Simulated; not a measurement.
# CdF2 (model structure) sheet: optical absorption, part 2 of 2

Wanted: the polarisability per area and the absorbance of a CdF2 (model structure) sheet. The cell was made here by substitution or stacking, whether or not such a phase is known.

DFT, PBE, plane-wave PAW, default files, scalar-relativistic, independent-particle optical response without local fields.

So far: The structure; Relaxation.

**3. Ground state and bands**

First the ground state: is it a metal or has it a gap?

This step: DFT, PBE, plane-wave PAW, default files, scalar-relativistic, ground state.

The cell differs from the one that the last finished run ended in (c 28.210 → 16.990 Å).

input.yaml

```yaml
crystal:
  lattice:
    - [3.5516104583, 0.0067678617, 0.0]
    - [1.7697977974, 3.0795842981, 0.0]
    - [0.0, 0.0, 16.99]
  atoms:
    - { symbol: Cd, position: [0.6671709133, 0.6654930167, 0.5] }
    - { symbol: F, position: [0.0004977032, -0.0011693588, 0.5585402458] }
    - { symbol: F, position: [0.3338441235, 0.3321553922, 0.4414597542] }
kpoints:
  mp_grid: { grid: [9, 9, 1] }
  band_path:
    path:
      - [0.0, 0.0, 0.0]
      - [0.0, 0.5, 0.0]
      - [0.33337838, 0.66667553, 0.0]
      - [0.5, 0.5, 0.0]
      - [0.66662162, 0.33332447, 0.0]
      - [0.5, 0.0, 0.0]
      - [0.0, 0.0, 0.0]
    npoints: 10
scf:
  occupations: { method: fermi_dirac, width: 0.05 }
  n_extra_bands: 7
hamiltonian:
  xc: pbe
  pseudopotentials: { kind: paw }
output:
  forces: true
  stress: true
  populations: true
  write_bands: true
```

Started as:

```
$ dft run input.yaml --threads 4 --pin off --max-ram 8192MiB --backend cpu --events-out ev --progress --plain --runs-dir out
```

Numbers of over 12 decimals in the logs are rounded to 6 here.

The log of the run:

```text
Warning: 2 symmetry operations that the atoms keep within the bar at which the run's group was sought (crystal.symmetry.tolerance 1.0e-5, or twice it) were not taken beside the 2 unitary ones that the detection took (of a slab, those that keep its plane). If the more symmetric cell is meant, write the vectors of crystal.lattice to more decimals, or, with the positions in fractional coordinates, give it by lengths and [...]
[...]
Crystal: 3 atoms, lattice volume = 185.624 Å³
Basis set: ecut = 420 eV, 3591 PW (Γ), exchange–correlation on 48×48×240 points (8 copies of the dense FFT grid, shifted against one another)
Bands: 24, of which v1, the nominal top of the filled ones, is band 17 counted from 1 (16 counted from 0)
Symmetry: 2 space group operations
[...]
k-points: 41 of 81
[...]
SCF iter   1: F=—  HF=-9871.957664 eV  |F-HF|=—  |Δ(HF+E_count)|=         —  Δρ=6.28e-4  dr2=3.92e-3  ethr=1.77e-3  ⟨swp⟩=6.9  Hψ=4940  notcnv=0  defer=14
[...]
SCF iter   6: F=-9871.956451 eV  HF=-9871.956451 eV  |F-HF|=1.10e-8  |Δ(HF+E_count)|=   1.19e-7  Δρ=3.34e-6  dr2=1.14e-8  ethr=2.61e-10  ⟨swp⟩=9.4  Hψ=5269  notcnv=0
SCF 1 converged in 6 iterations: F = -9871.956451 eV  dr2 = 1.14e-8
[...]
NSCF: frozen V_eff on 61 k-points
SCF converged after 6 iterations
Free energy (F): -9871.956451 eV
[...]
Internal energy: -9871.956451 eV  (E = F + TS)
E sigma→0 (E₀):  -9871.956451 eV
Fermi energy:    -3.589883 eV
[...]
--- Forces (eV/Å), atoms counted from 1 ---
  atom   1  Cd     0.00000000     0.00000000     0.00000000
  atom   2  F      0.00009515     0.00006225     0.00310249
  atom   3  F     -0.00009515    -0.00006225    -0.00310249
  max |Σ_I F_I| component: 0.00e0 eV/Å
--- Stress (GPa, compression-positive) ---
        0.020440       0.000417       0.000164
        0.000417       0.018221       0.000107
        0.000164       0.000107       0.005052
  P = ⅓ Tr σ = 0.0146 GPa (0.146 kbar)
--- Band table (eV; the first three rows and the last of 41) ---
  k-point 0: bands = [... 13 lower, -6.7522, -6.4042, -5.6001, -5.5998, -1.7279, 1.6683, 3.0122, 3.7760, ... 3 higher]
  k-point 1: bands = [... 13 lower, -6.7232, -6.3537, -5.7598, -5.6255, -1.3887, 1.9044, 3.1976, 3.9903, ... 3 higher]
  k-point 2: bands = [... 13 lower, -6.8886, -6.2776, -6.0534, -5.6560, -0.5184, 2.5392, 3.7456, 4.6099, ... 3 higher]
  k-point 40: bands = [... 13 lower, -7.4077, -6.6518, -5.8895, -5.6908, 1.8661, 3.9711, 4.9229, 6.2972, ... 3 higher]
--- Löwdin populations: 3 sites ---
  site symbol       q [e]
     0     Cd     18.4534
     1      F      7.7011
     2      F      7.7011
  spilling = 0.004249 (of n_electrons = 34.000000)
```

Elapsed: 1.3 s, on 4 threads of AMD EPYC 9R45, shared host; peak memory 0.59 GiB.

Numbers from this step:

* free energy: -9871.9565 eV
* Fermi energy: -3.590 eV
* gap by band count: 3.872 eV
* electrons: 34
* symmetry operations: 2
* gap on the k-mesh: 3.872 eV
* gap on the path: 3.872 eV
* least direct gap on the path: 3.872 eV

There is a gap, 3.87 eV on the path, so no carriers' term is needed.

The electronic bands at the labelled points (eV, zero at the Fermi level; v1 is the highest filled band, c1 the lowest empty one):

```tsv
point	v4	v3	v2	v1	c1	c2	c3	c4
Γ	-3.16	-2.81	-2.01	-2.01	1.86	5.26	6.60	7.37
halfway	-3.39	-2.71	-2.48	-2.07	3.34	6.33	7.53	8.41
Y	-3.89	-3.01	-2.30	-2.02	5.37	7.31	8.44	9.77
halfway	-3.77	-3.14	-2.29	-2.17	5.55	7.85	8.60	9.99
H	-3.74	-3.47	-2.27	-2.27	5.79	8.88	9.09	9.09
halfway	-3.77	-3.14	-2.29	-2.17	5.55	7.85	8.60	9.99
C	-3.89	-3.01	-2.30	-2.02	5.37	7.31	8.44	9.77
halfway	-3.77	-3.14	-2.29	-2.17	5.55	7.85	8.60	9.99
H1	-3.74	-3.47	-2.27	-2.27	5.79	8.88	9.09	9.09
halfway	-3.77	-3.14	-2.29	-2.17	5.55	7.85	8.60	9.99
X	-3.89	-3.01	-2.30	-2.02	5.37	7.31	8.44	9.77
halfway	-3.39	-2.71	-2.48	-2.07	3.34	6.33	7.53	8.41
Γ	-3.16	-2.81	-2.01	-2.01	1.86	5.26	6.60	7.37
```

**4. Spectrum**

With the density converged, the vertical transitions are summed over the zone.

This step: DFT, PBE, plane-wave PAW, default files, scalar-relativistic, independent-particle optical response without local fields.

input.yaml, the sections that differ from step 3:

```yaml
kpoints:
  mp_grid: { grid: [9, 9, 1] }
scf:
  occupations: { method: fixed }
output:
  optics:
    e_range: [0, 10]
    de: 0.05
    sigma: 0.15
    nscf_kmesh: { grid: [15, 15, 1] }
    bands: { spectra_wanted_up_to: 10 }
# crystal, hamiltonian: as in step 3
```

The log of the run:

```text
[...]
Crystal: 3 atoms, lattice volume = 185.624 Å³
Basis set: ecut = 420 eV, 3591 PW (Γ)
Bands: 21, of which v1, the nominal top of the filled ones, is band 17 counted from 1 (16 counted from 0)
Symmetry: 2 space group operations
[...]
k-points: 41 of 81
[...]
SCF iter   1: F=—  HF=-9871.957568 eV  |F-HF|=—  |Δ(HF+E_count)|=         —  Δρ=6.25e-4  dr2=3.87e-3  ethr=1.77e-3  ⟨swp⟩=5.3  Hψ=3744  notcnv=0  defer=66
[...]
SCF iter   8: F=-9871.956494 eV  HF=-9871.956494 eV  |F-HF|=9.82e-11  |Δ(HF+E_count)|=   2.46e-9  Δρ=1.29e-7  dr2=9.26e-12  ethr=1.00e-12  ⟨swp⟩=8.8  Hψ=4574  notcnv=0
SCF 1 converged in 8 iterations: F = -9871.956494 eV  dr2 = 9.26e-12
[...]
output.optics: what the bands over the 29 summed would add to eps1, eps2 and the energy-loss function is held between a lower and an upper bound (12 Lanczos steps). eps1, eps2 and their loss function (loss_summed_bands) are given on every row as the summed bands alone make them. Along an axis, on a row where the two bounds hold the loss function to about 1 % of the greater of itself and 0.5 % of |1/eps|, its cell (loss_completed) is given, with the completed eps1 and eps2 that it is formed of (a cell that is left empty reads nan in the table and null in the record). The two bounds hold it so along every axis on all 201 rows up to 10.000 eV. [rest of the remark cut]
SCF converged after 8 iterations
Free energy (F): -9871.956494 eV
[...]
Internal energy: -9871.956494 eV  (E = F + TS)
E sigma→0 (E₀):  -9871.956494 eV
Fermi energy:    -5.599725 eV
[...]
--- Band table (eV; the first three rows and the last of 41) ---
  k-point 0: bands = [... 13 lower, -6.7522, -6.4042, -5.6000, -5.5997, -1.7279, 1.6688, 3.0166, 3.7839]
  k-point 1: bands = [... 13 lower, -6.7231, -6.3537, -5.7597, -5.6255, -1.3887, 1.9050, 3.2020, 3.9982]
  k-point 2: bands = [... 13 lower, -6.8886, -6.2776, -6.0533, -5.6560, -0.5184, 2.5400, 3.7500, 4.6176]
  k-point 40: bands = [... 13 lower, -7.4076, -6.6517, -5.8894, -5.6908, 1.8662, 3.9712, 4.9231, 6.2975]
```

It took 19 s on 4 threads; peak memory 1.5 GiB.

Numbers from this step:

```
static polarisability along x                         : 0.6194 Å
onset (0.5 % absorbance, or the direct gap if higher) : 4.856 eV
strongest absorbance peak                             : 9.487 eV
peak absorbance                                       : 7.481 %
least direct gap on the mesh                          : 3.872 eV
bands summed                                          : 29
spectra valid up to                                   : 14.40 eV
program's estimate of the k-sum error in Im epsilon   : 0.1 %
electrons in the f-sum                                : 5.094
```

Absorbance of the free sheet, E ∥ x or y against photon energy; read off at these points:

```tsv
photon energy (eV)	absorbance of the free sheet, E ∥ x or y (%)
3.500	0
3.750	0.00244
4.000	0.0495
4.250	0.134
4.500	0.215
4.750	0.308
5.000	1.52
5.200	2.75
5.250	2.73
5.500	2.47
5.750	2.33
6.000	2.22
6.250	2.12
6.500	2.03
6.750	1.95
7.000	1.87
7.250	2.26
7.500	2.76
7.750	2.68
8.000	2.58
8.250	2.58
8.500	2.78
8.750	3.07
9.000	3.83
9.250	5.80
9.500	7.47
9.750	4.12
10.000	2.50
```

Table of Im polarisability per area, E ∥ x or y by photon energy; read off at these points:

```tsv
photon energy (eV)	Im polarisability per area, E ∥ x or y (Å)
3.500	0
3.750	0.00102
4.000	0.0194
4.250	0.0496
4.500	0.0750
4.750	0.102
5.000	0.487
5.200	0.853
5.250	0.840
5.500	0.722
5.750	0.653
6.000	0.595
6.250	0.545
6.500	0.501
6.750	0.462
7.000	0.427
7.250	0.502
7.500	0.594
7.750	0.558
8.000	0.521
8.250	0.505
8.500	0.529
8.750	0.569
9.000	0.695
9.250	1.05
9.500	1.34
9.750	0.692
10.000	0.403
```

The Re polarisability per area, E ∥ x or y by photon energy:

```tsv
photon energy (eV)	Re polarisability per area, E ∥ x or y (Å)
0.00	0.619
0.25	0.620
0.50	0.621
0.75	0.624
1.00	0.627
1.25	0.632
1.50	0.638
1.75	0.645
2.00	0.654
2.25	0.665
2.50	0.678
2.75	0.693
3.00	0.712
3.25	0.735
3.50	0.765
3.75	0.808
4.00	0.865
4.25	0.918
4.50	0.985
4.75	1.13
5.00	1.42
5.25	0.930
5.50	0.714
5.75	0.621
6.00	0.564
6.25	0.533
6.50	0.520
6.75	0.526
7.00	0.565
7.25	0.664
7.50	0.551
7.75	0.498
8.00	0.484
8.25	0.526
8.50	0.555
8.75	0.609
9.00	0.701
9.25	0.638
9.50	0.0850
9.75	-0.333
10.00	-0.108
```

The absorbance of the free sheet, E ∥ x or y has its highest peak at 9.5 eV. 

**5. Static response with local fields**

Perturbation theory gives the static response with local fields and the functional's kernel, and it needs no empty bands.

This step: DFT, PBE, plane-wave PAW, default files, scalar-relativistic, static field response by perturbation theory with local fields.

input.yaml, the sections that differ from step 4:

```yaml
crystal:
  lattice:
    - [3.5516104583, 0.0067678617, 0.0]
    - [1.7697977974, 3.0795842981, 0.0]
    - [0.0, 0.0, 16.99]
  atoms:
    - { symbol: Cd, position: [0.6671709133, 0.6654930167, 0.5] }
    - { symbol: F, position: [0.0004977032, -0.0011693588, 0.5585402458] }
    - { symbol: F, position: [0.3338441235, 0.3321553922, 0.4414597542] }
  periodic: [true, true, false]
dielectric: {}
# kpoints, scf, hamiltonian: as in step 4
# output: removed
```

The log of the run:

```text
[...]
Warning: crystal.symmetry: narrowed to the stabiliser of the run's FFT grids — unitary ops 2 → 1. A dielectric: run reduces its k-points by its symmetry operations and, unless it solves one direction alone, fills in the field directions that it does not solve by them, which is exact only for operations that map its FFT grids onto themselves: under any other, a row that it fills in would bear another direction's share of the grids' error, or an atom's Born charges a like atom's. Excluded: 1 operation. The run can therefore solve more perturbations, solve them on more k-points, or both, and cost more. [rest of the remark cut]
[...]
Crystal: 3 atoms, lattice volume = 303.493 Å³
Basis set: ecut = 420 eV, 5871 PW (Γ), exchange–correlation on 48×48×384 points (8 copies of the dense FFT grid, shifted against one another)
Bands: 21, of which v1, the nominal top of the filled ones, is band 17 counted from 1 (16 counted from 0)
Symmetry: 2 space group operations
k-points: 41 of 81 (irreducible under 1 space group operation, time reversal used)
[...]
SCF iter   1: F=—  HF=-9871.955715 eV  |F-HF|=—  |Δ(HF+E_count)|=         —  Δρ=5.41e-4  dr2=4.25e-3  ethr=1.77e-3  ⟨swp⟩=6.4  Hψ=4208  notcnv=0  defer=70
[...]
SCF iter   8: F=-9871.956407 eV  HF=-9871.956407 eV  |F-HF|=3.09e-11  |Δ(HF+E_count)|=   1.72e-9  Δρ=1.58e-7  dr2=5.97e-11  ethr=1.00e-12  ⟨swp⟩=15.9  Hψ=5835  notcnv=0
SCF 1 converged in 8 iterations: F = -9871.956407 eV  dr2 = 5.97e-11
[...]
DFPT response loops at Γ: preconditioner auto → none (the input reference at scf.mixing.eps_inf says where Resta's filter doesn't serve); β = 0.50; Broyden in place of MSR1
SCF converged after 8 iterations
Free energy (F): -9871.956407 eV
[...]
Internal energy: -9871.956407 eV  (E = F + TS)
E sigma→0 (E₀):  -9871.956407 eV
Fermi energy:    -8.791718 eV
[...]
--- Band table (eV; the first three rows and the last of 41) ---
  k-point 0: bands = [... 13 lower, -9.9440, -9.5960, -8.7920, -8.7917, -4.9197, -1.5245 (-1.5245°), -0.0950, 0.2007]
  k-point 1: bands = [... 13 lower, -9.9150, -9.5457, -8.9516, -8.8173, -4.5805, -1.2885 (-1.2885°), 0.0882, 0.4040]
  k-point 2: bands = [... 13 lower, -10.0804, -9.4695, -9.2452, -8.8479, -3.7102, -0.6539 (-0.6539°), 0.6276, 1.0045]
  k-point 40: bands = [... 13 lower, -10.5994, -9.8435, -9.0812, -8.8826, -1.3256, 0.7793, 1.7310, 3.1044]
  ° read free of the cell's end (the report's vacuum.weakly_bound_levels)
--- Dielectric response (ions clamped): 3 representative field directions + reference, on 41 of 81 k-points (Σ response iterations 24) ---
  ε∞ (high-frequency dielectric tensor):
        1.267650     0.000000     0.000001
        0.000000     1.267658     0.000003
        0.000002     0.000004     1.084333
  α∞ (the layer's polarisability for a field applied outside it; Å, Gaussian; ε∞ is over the cell's 27.778 Å):
        0.591650     0.000000     0.000003
        0.000000     0.591667     0.000007
        0.000004     0.000009     0.186420
  Born effective charges Z* (e; rows j = field, columns β = displacement):
    site 0:
         2.56791    0.00000    0.00000
         0.00000    2.56798    0.00002
         0.00001    0.00004    0.74616
    site 1:
        -1.28396   -0.00000   -0.00000
        -0.00000   -1.28399   -0.00001
        -0.00001   -0.00002   -0.37308
    site 2:
        -1.28396   -0.00000   -0.00000
        -0.00000   -1.28399   -0.00001
        -0.00001   -0.00002   -0.37308
  Z* charge neutrality: 4.382e-5 e pre-enforcement
  k-mesh period / interband length: 32.0 Å / 1.03 Å = 31.04 at k = (0.0000, 0.0000, 0.0000), direct gap 3.872 eV — 14 or more, which is no proof of convergence; an axis of the mesh has one division: compare the results on two meshes, or along an axis of vacuum in a longer cell
```

It took 13 s on 4 threads; peak memory 1.2 GiB; 49 s of CPU time.

Numbers from this step:

```
static polarisability along x : 0.5916 Å
```

Polarisability per area with local fields (Å):

```
0.5916 0.0000 0.0000
0.0000 0.5917 0.0000
0.0000 0.0000 0.1864
```

Diagonal elements. Born, by row:

```tsv
atom	Z*xx (e)	Z*yy (e)	Z*zz (e)
Cd1	2.568	2.568	0.746
F2	-1.284	-1.284	-0.373
F3	-1.284	-1.284	-0.373
```

The principal values of the polarisability per area with local fields are 0.1864, 0.5916 and 0.5917 Å.

**6. Results**

```
gap on the path                                                   : 3.87 eV
least direct gap on the path                                      : 3.87 eV
static polarisability along x                                     : 0.619 Å
onset (0.5 % absorbance, or the direct gap if higher)             : 4.86 eV
strongest absorbance peak                                         : 9.49 eV
peak absorbance                                                   : 7.48 %
static polarisability along x (static response with local fields) : 0.592 Å
```

In words: At this level (PBE, independent particles) the CdF2 sheet has a static in-plane polarisability of 0.62 Å (0.59 Å with local fields) and absorbs 0.0 % of green light at normal incidence. The gap on the path is direct, 3.87 eV. The absorbance passes 0.5 % only at 4.86 eV, 0.98 eV above the least direct gap: the lowest transitions are weak or forbidden for this polarisation, or few states take part. In the base run the highest peak of the absorbance is 7.5 % of normally incident light, at 9.49 eV (E ∥ x, up to 10 eV). With local fields and the functional's kernel the static response is 0.592 against 0.619 for independent particles (-4 %). In the base spectrum excitons and phonon-assisted transitions are missing, and so are local fields; PBE gaps are as a rule too small, which pulls the onset down and the polarisability up. In the base run ε includes the program's bounded estimate of what the bands above those summed add. In the base run the cell is 17.0 Å high, and the in-plane polarisability is (ε − 1) times that height over 4π; a run in another cell uses its own height. Besides steps told in other documents, this task had 1 step that ran out of time; those not told in a step above aren't shown.

[Logs are printed without paths, hosts, clocks, repeated set-up lines and the standing remarks that a program may print on its own settings, such as how far it seeks lower states.]

[Hosts, paths, dates, database ids (printed as entryN), source tags and the programs' standing remarks are cut or masked in the printed files.]
